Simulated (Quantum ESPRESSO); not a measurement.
# Bands by layer and vacuum level of the (001) face of hcp Mg (5-atom slab), part 2 of 3

How far below the vacuum do the levels of the (001) face of hcp Mg (5-atom slab) lie, and where along the normal do they sit?

What experiments report for this system:
- Work function, clean Mg(0001) work function: 3.84 eV (clean Mg surface, quoted literature value; literature value quoted for comparison; surface orientation of the measured sample not stated explicitly). Quoted in “O adsorption and incipient oxidation of the Mg(0001) surface”, 2003, arxiv:cond-mat/0307038.
- Relaxation, expansion of first interlayer distance relative to bulk spacing: 1.7 % (clean Mg(0001), quoted literature value; literature value quoted for comparison; temperature not stated). Quoted in “O adsorption and incipient oxidation of the Mg(0001) surface”, 2003, arxiv:cond-mat/0307038.

Quantum ESPRESSO 7.5; DFT, PBEsol, plane waves, ultrasoft GBRV pseudopotentials, scalar-relativistic.

So far: The structure; Relaxation.

### Step 3. Self-consistent run

The self-consistent run comes first.

scf.in

```
&control
  calculation = 'scf'
  prefix = 'pes'
  outdir = './tmp'
  pseudo_dir = './pp'
  tprnfor = .true.
/
&system
  ibrav = 0
  nat = 5
  ntyp = 1
  ecutwfc = 40.0
  ecutrho = 200.0
  occupations = 'smearing'
  nbnd = 33
  smearing = 'fd'
  degauss = 0.00367
/
&electrons
  conv_thr = 3e-08
  mixing_beta = 0.3
  electron_maxstep = 120
  mixing_mode = 'local-TF'
/
ATOMIC_SPECIES
Mg 24.3050 mg_pbesol_v1.4.uspp.F.UPF
CELL_PARAMETERS angstrom
 3.208999910 0.000000000 0.000000000
 1.604499960 2.779074150 0.000000000
 0.000000000 0.000000000 24.422831910
ATOMIC_POSITIONS crystal
Mg 0.000000000 0.000000000 0.713492830
Mg 0.666666670 0.666666670 0.606164590
Mg 0.000000000 0.000000000 0.500000000
Mg 0.666666670 0.666666670 0.393835410
Mg 0.000000000 0.000000000 0.286507170
K_POINTS automatic
12 12 1 0 0 0
```

Command:

```sh
OMP_NUM_THREADS=1 mpirun -n 4 pw.x -nk 4 -in scf.in > scf.out
```

Log:

```text
[banner, memory and clock lines left out]
Program PWSCF v.7.5 starts

          URL

     Message from routine setup:
     using ibrav=0 with symmetry is DISCOURAGED, use correct ibrav instead

     G-vector sticks info

     bravais-lattice index     =            0
     lattice parameter (alat)  =       6.0641  a.u.
     unit-cell volume          =    1469.8143 (a.u.)^3
     number of atoms/cell      =            5
     number of atomic types    =            1
     number of electrons       =        50.00
     number of Kohn-Sham states=           33
     kinetic-energy cutoff     =      40.0000  Ry
     charge density cutoff     =     200.0000  Ry
     scf convergence threshold =      3.0E-08
     mixing beta               =       0.3000
     number of iterations used =            8  local-TF  mixing
     Exchange-correlation= SLA  PW   PSX  PSC
                           (   1   4  10   8   0   0   0)

     celldm(1)=   6.064131  celldm(2)=   0.000000  celldm(3)=   0.000000
     celldm(4)=   0.000000  celldm(5)=   0.000000  celldm(6)=   0.000000

     crystal axes: (cart. coord. in units of alat)
               a(1) = (   1.000000   0.000000   0.000000 )
               a(2) = (   0.500000   0.866025   0.000000 )
               a(3) = (   0.000000   0.000000   7.610730 )

     reciprocal axes: (cart. coord. in units 2 pi/alat)
               b(1) = (  1.000000 -0.577351  0.000000 )
               b(2) = (  0.000000  1.154701  0.000000 )
               b(3) = (  0.000000  0.000000  0.131393 )

     PseudoPot. # 1 for Mg read from file:
     ./pp/mg_pbesol_v1.4.uspp.F.UPF
     Pseudo is Ultrasoft, Zval = 10.0
     Generated by new atomic code, or converted to UPF format
     Using radial grid of  821 points,  7 beta functions with:
                l(1) =   0
                l(2) =   0
                l(3) =   0
                l(4) =   1
                l(5) =   1
                l(6) =   2
                l(7) =   2
     Q(r) pseudized with  8 coefficients,  rinner =    1.200   1.200   1.200
                                                       1.200   1.200

     atomic species   valence    mass     pseudopotential
     Mg               10.00    24.30500     Mg( 1.00)

     12 Sym. Ops. (no inversion) found

   Cartesian axes

     site n.     atom                  positions (alat units)
         1        Mg     tau(   1) = (   0.0000000   0.0000000   5.4302013  )
         2        Mg     tau(   2) = (   1.0000000   0.5773500   4.6133550  )
         3        Mg     tau(   3) = (   0.0000000   0.0000000   3.8053650  )
         4        Mg     tau(   4) = (   1.0000000   0.5773500   2.9973750  )
         5        Mg     tau(   5) = (   0.0000000   0.0000000   2.1805287  )

     number of k points=    19  Fermi-Dirac smearing, width (Ry)=  0.0037
                       cart. coord. in units 2pi/alat
        k(    1) = (   0.0000000   0.0000000   0.0000000), wk =   0.0138889
        k(    2) = (   0.0000000   0.0962251   0.0000000), wk =   0.0833333
        k(    3) = (   0.0000000   0.1924502   0.0000000), wk =   0.0833333
        k(    4) = (   0.0000000   0.2886753   0.0000000), wk =   0.0833333
        k(    5) = (   0.0000000   0.3849004   0.0000000), wk =   0.0833333
        k(    6) = (   0.0000000   0.4811254   0.0000000), wk =   0.0833333
        k(    7) = (   0.0000000  -0.5773505   0.0000000), wk =   0.0416667
        k(    8) = (   0.0833333   0.1443376   0.0000000), wk =   0.0833333
        k(    9) = (   0.0833333   0.2405627   0.0000000), wk =   0.1666667
        k(   10) = (   0.0833333   0.3367878   0.0000000), wk =   0.1666667
        k(   11) = (   0.0833333   0.4330129   0.0000000), wk =   0.1666667
        k(   12) = (   0.0833333  -0.6254631   0.0000000), wk =   0.1666667
        k(   13) = (   0.1666667   0.2886753   0.0000000), wk =   0.0833333
        k(   14) = (   0.1666667   0.3849004   0.0000000), wk =   0.1666667
        k(   15) = (   0.1666667  -0.6735756   0.0000000), wk =   0.1666667
        k(   16) = (   0.1666667  -0.5773505   0.0000000), wk =   0.0833333
        k(   17) = (   0.2500000  -0.7216882   0.0000000), wk =   0.0833333
        k(   18) = (   0.2500000  -0.6254631   0.0000000), wk =   0.1666667
        k(   19) = (   0.3333333  -0.5773505   0.0000000), wk =   0.0277778

     Dense  grid:    70305 G-vectors     FFT dimensions: (  27,  27, 216)

     Smooth grid:    50129 G-vectors     FFT dimensions: (  25,  25, 192)

     Initial potential from superposition of free atoms

     starting charge      48.4989, renormalised to      50.0000

     negative rho (up, down):  5.224E-04 0.000E+00
     Starting wfcs are   25 randomized atomic wfcs +    8 random wfcs

     per-process dynamical memory:    65.9 Mb

     Self-consistent Calculation

     iteration #  1     ecut=    40.00 Ry     beta= 0.30
     Davidson diagonalization with overlap
     ethr =  1.00E-02,  avg # of iterations =  8.1

     negative rho (up, down):  1.848E-04 0.000E+00

     total energy              =    -625.79229014 Ry
     estimated scf accuracy    <       0.76210286 Ry

     iteration #  2     ecut=    40.00 Ry     beta= 0.30
     Davidson diagonalization with overlap
     ethr =  1.52E-03,  avg # of iterations =  1.0

     negative rho (up, down):  1.800E-04 0.000E+00

     total energy              =    -625.48319132 Ry
     estimated scf accuracy    <       0.46825972 Ry

     iteration #  3     ecut=    40.00 Ry     beta= 0.30
     Davidson diagonalization with overlap
     ethr =  9.37E-04,  avg # of iterations =  2.0

     negative rho (up, down):  6.457E-03 0.000E+00

     total energy              =    -625.53250003 Ry
     estimated scf accuracy    <       0.04618947 Ry

     iteration #  4     ecut=    40.00 Ry     beta= 0.30
     Davidson diagonalization with overlap
     ethr =  9.24E-05,  avg # of iterations =  3.6

     negative rho (up, down):  1.159E-02 0.000E+00

     total energy              =    -625.53308391 Ry
     estimated scf accuracy    <       0.00728611 Ry

     iteration #  5     ecut=    40.00 Ry     beta= 0.30
     Davidson diagonalization with overlap
     ethr =  1.46E-05,  avg # of iterations =  4.0

     negative rho (up, down):  1.097E-02 0.000E+00

     total energy              =    -625.53344309 Ry
     estimated scf accuracy    <       0.00187113 Ry

     iteration #  6     ecut=    40.00 Ry     beta= 0.30
     Davidson diagonalization with overlap
     ethr =  3.74E-06,  avg # of iterations =  3.7

     negative rho (up, down):  8.718E-03 0.000E+00

     total energy              =    -625.53333649 Ry
     estimated scf accuracy    <       0.00039351 Ry

     iteration #  7     ecut=    40.00 Ry     beta= 0.30
     Davidson diagonalization with overlap
     ethr =  7.87E-07,  avg # of iterations =  3.3

     negative rho (up, down):  3.231E-03 0.000E+00

     total energy              =    -625.53318127 Ry
     estimated scf accuracy    <       0.00020856 Ry

     iteration #  8     ecut=    40.00 Ry     beta= 0.30
     Davidson diagonalization with overlap
     ethr =  4.17E-07,  avg # of iterations =  4.2

     negative rho (up, down):  2.021E-03 0.000E+00

     total energy              =    -625.53319106 Ry
     estimated scf accuracy    <       0.00002409 Ry

     iteration #  9     ecut=    40.00 Ry     beta= 0.30
     Davidson diagonalization with overlap
     ethr =  4.82E-08,  avg # of iterations =  3.4

     negative rho (up, down):  8.616E-05 0.000E+00

     total energy              =    -625.53316849 Ry
     estimated scf accuracy    <       0.00002097 Ry

     iteration # 10     ecut=    40.00 Ry     beta= 0.30
     Davidson diagonalization with overlap
     ethr =  4.19E-08,  avg # of iterations =  4.2

     negative rho (up, down):  4.327E-05 0.000E+00

     total energy              =    -625.53317130 Ry
     estimated scf accuracy    <       0.00000097 Ry

     iteration # 11     ecut=    40.00 Ry     beta= 0.30
     Davidson diagonalization with overlap
     ethr =  1.93E-09,  avg # of iterations =  2.2

     negative rho (up, down):  3.697E-05 0.000E+00

     total energy              =    -625.53317178 Ry
     estimated scf accuracy    <       0.00000067 Ry

     iteration # 12     ecut=    40.00 Ry     beta= 0.30
     Davidson diagonalization with overlap
     ethr =  1.33E-09,  avg # of iterations =  2.2

     negative rho (up, down):  2.675E-05 0.000E+00

     End of self-consistent calculation

          k = 0.0000 0.0000 0.0000 (  6201 PWs)   bands (ev):

   -74.8237 -74.8237 -74.5874 -74.5874 -74.5284 -41.8032 -41.8032 -41.7595
   -41.7595 -41.7595 -41.7595 -41.5538 -41.5517 -41.5346 -41.5346 -41.5345
   -41.5345 -41.4909 -41.4761 -41.4761  -5.5740  -5.0378  -4.1546  -2.9592
    -1.4286  -0.0005   1.9069   3.5082   4.4066   5.5526   5.6235   7.8143
     7.8947

          k = 0.0000 0.0962 0.0000 (  6229 PWs)   bands (ev):

   -74.8235 -74.8235 -74.5872 -74.5872 -74.5283 -41.8030 -41.8030 -41.7610
   -41.7610 -41.7599 -41.7599 -41.5535 -41.5516 -41.5361 -41.5361 -41.5350
   -41.5349 -41.4907 -41.4776 -41.4765  -5.4383  -4.9027  -4.0205  -2.8262
    -1.2962   0.1254   2.0340   3.6352   4.5383   5.6801   5.7508   7.9297
     8.0095

          k = 0.0000 0.1925 0.0000 (  6247 PWs)   bands (ev):

   -74.8232 -74.8232 -74.5869 -74.5869 -74.5280 -41.8025 -41.8025 -41.7651
   -41.7651 -41.7609 -41.7609 -41.5527 -41.5512 -41.5404 -41.5403 -41.5360
   -41.5359 -41.4904 -41.4817 -41.4775  -5.0325  -4.4989  -3.6196  -2.4288
    -0.9010   0.5032   2.4109   4.0095   4.9307   6.0512   6.1221   7.3659
     7.7955

          k = 0.0000 0.2887 0.0000 (  6257 PWs)   bands (ev):

   -74.8228 -74.8228 -74.5865 -74.5865 -74.5276 -41.8018 -41.8018 -41.7707
   -41.7707 -41.7623 -41.7623 -41.5516 -41.5507 -41.5461 -41.5459 -41.5375
   -41.5374 -41.4900 -41.4872 -41.4789  -4.3604  -3.8300  -2.9557  -1.7712
    -0.2505   1.1328   3.0049   4.5399   5.0649   5.5557   5.5674   6.1834
     6.7580

          k = 0.0000 0.3849 0.0000 (  6284 PWs)   bands (ev):

[...]
6.5412

          k = 0.0000 0.4811 0.0000 (  6294 PWs)   bands (ev):

[...]
6.1905

          k = 0.0000-0.5774 0.0000 (  6300 PWs)   bands (ev):

[...]
6.3751

          k = 0.0833 0.1443 0.0000 (  6248 PWs)   bands (ev):

[...]
8.1961

          k = 0.0833 0.2406 0.0000 (  6259 PWs)   bands (ev):

[...]
6.8341

          k = 0.0833 0.3368 0.0000 (  6255 PWs)   bands (ev):

[...]
6.3162

          k = 0.0833 0.4330 0.0000 (  6270 PWs)   bands (ev):

[...]
6.1247

          k = 0.0833-0.6255 0.0000 (  6280 PWs)   bands (ev):

[...]
5.6421

          k = 0.1667 0.2887 0.0000 (  6260 PWs)   bands (ev):

[...]
6.0654

          k = 0.1667 0.3849 0.0000 (  6283 PWs)   bands (ev):

[...]
5.5890

          k = 0.1667-0.6736 0.0000 (  6307 PWs)   bands (ev):

[...]
5.1973

          k = 0.1667-0.5774 0.0000 (  6304 PWs)   bands (ev):

[...]
4.9630

          k = 0.2500-0.7217 0.0000 (  6338 PWs)   bands (ev):

[...]
5.1167

          k = 0.2500-0.6255 0.0000 (  6332 PWs)   bands (ev):

   -74.8217 -74.8217 -74.5854 -74.5854 -74.5265 -41.8001 -41.8001 -41.7780
   -41.7780 -41.7716 -41.7716 -41.5537 -41.5533 -41.5495 -41.5488 -41.5470
   -41.5469 -41.4943 -41.4892 -41.4882  -0.6937  -0.1894   0.6084   0.8260
     1.2000   1.9342   2.1657   2.2945   2.8158   3.5488   3.6816   3.9477
     4.6604

          k = 0.3333-0.5774 0.0000 (  6312 PWs)   bands (ev):

   -74.8217 -74.8217 -74.5853 -74.5853 -74.5264 -41.8000 -41.8000 -41.7753
   -41.7753 -41.7752 -41.7752 -41.5512 -41.5506 -41.5505 -41.5505 -41.5494
   -41.5487 -41.4919 -41.4915 -41.4891   0.6745   0.6782   0.7192   1.0480
     1.1612   1.2965   1.6220   1.9643   2.8523   3.0544   3.5262   3.6809
     4.4310

     the Fermi energy is     1.0970 ev

!    total energy              =    -625.53317162 Ry
     estimated scf accuracy    <          8.2E-09 Ry
     smearing contrib. (-TS)   =      -0.00175098 Ry
     internal energy E=F+TS    =    -625.53142064 Ry

     The total energy is F=E-TS. E is the sum of the following terms:
     one-electron contribution =   -2240.18109978 Ry
     hartree contribution      =    1100.37057107 Ry
     xc contribution           =     -82.82775671 Ry
     ewald contribution        =     597.10686478 Ry

     convergence has been achieved in  12 iterations

     Forces acting on atoms (cartesian axes, Ry/au):

     atom    1 type  1   force =    -0.00000000   -0.00000000   -0.00006689
     atom    2 type  1   force =     0.00000000    0.00000000   -0.00107978
     atom    3 type  1   force =     0.00000000   -0.00000000    0.00000000
     atom    4 type  1   force =     0.00000000    0.00000000    0.00107978
     atom    5 type  1   force =     0.00000000   -0.00000000    0.00006689

     Total force =     0.001530     Total SCF correction =     0.000200
     SCF correction compared to forces is large: reduce conv_thr to get better values

     XML data file, charge density, pseudopotentials, collected wavefunctions

                                        0.00s GPU  (     304 calls)
```

Run time: 22 s. Hardware: 4 MPI ranks of Arm Neoverse V2, shared host.

### Step 4. Planar potential and vacuum level

pp.x writes the bare plus Hartree potential and average.x takes its planar mean, whose flat part in the vacuum is the vacuum level.

pp.in

```
&inputpp
  prefix = 'pes'
  outdir = './tmp'
  filplot = 'v.dat'
  plot_num = 11
/
```

average.in

```
1
v.dat
1.0
400
3
3.779
```

Command:

```sh
OMP_NUM_THREADS=1 pp.x -in pp.in > pp.out
OMP_NUM_THREADS=1 average.x < average.in > average.out
```

Log:

```text
[banner, memory and clock lines left out]
Program POST-PROC v.7.5 starts

          URL

     ./tmp/pes.save/

     IMPORTANT: XC functional enforced from input :
     Exchange-correlation= PBESOL
                           (   1   4  10   8   0   0   0)
     Any further DFT definition will be discarded
     Please, verify this is what you really want

     G-vector sticks info

     negative rho (up, down):  2.675E-05 0.000E+00

     Calling punch_plot, plot_num =  11
     Writing data to file  v.dat
     Message from routine chdens:
     namelist plot not found or invalid, exiting
```

It took 1.5 s on 1 MPI rank.

This step gave:

- work function, upper face: 3.809 eV
- work function, lower face: 3.809 eV

The planar mean, electrostatic potential oscillates, so the rows of the table below give means over windows of 2.63 Å about each position, cut where the curve ends. Its maxima inside the range that stand out by 2 % of the span (Å: eV): 8.3: 1.05, 10.9: 1.01, 13.5: 1.01, 16.1: 1.05. Its minima: 7.0: -11.0, 9.6: -10.9, 12.2: -10.9, 14.8: -10.9, 17.4: -11.0.

From the Fermi level. Table of planar mean, electrostatic potential by z; means over each step:

| z (Å) | planar mean, electrostatic potential (eV) |
| --- | --- |
| 1.31 | 3.81 |
| 3.94 | 3.68 |
| 6.57 | -3.38 |
| 9.21 | -3.70 |
| 11.83 | -3.68 |
| 14.46 | -3.71 |
| 17.09 | -3.75 |
| 19.73 | 3.14 |
| 22.36 | 3.81 |

(Part 2 of 3 ends here.)

[Logs are printed without paths, hosts, clocks, repeated set-up lines and the standing remarks that a program may print on its own settings, such as how far it seeks lower states.]

[Hosts, paths, dates, database ids (printed as entryN), source tags and the programs' standing remarks are cut or masked in the printed files.]

[Maps of the electrostatic potential energy from the unnamed code leave out the sawtooth potential of an applied field or a dipole correction, so their vacuum need not be flat; work functions include it.]
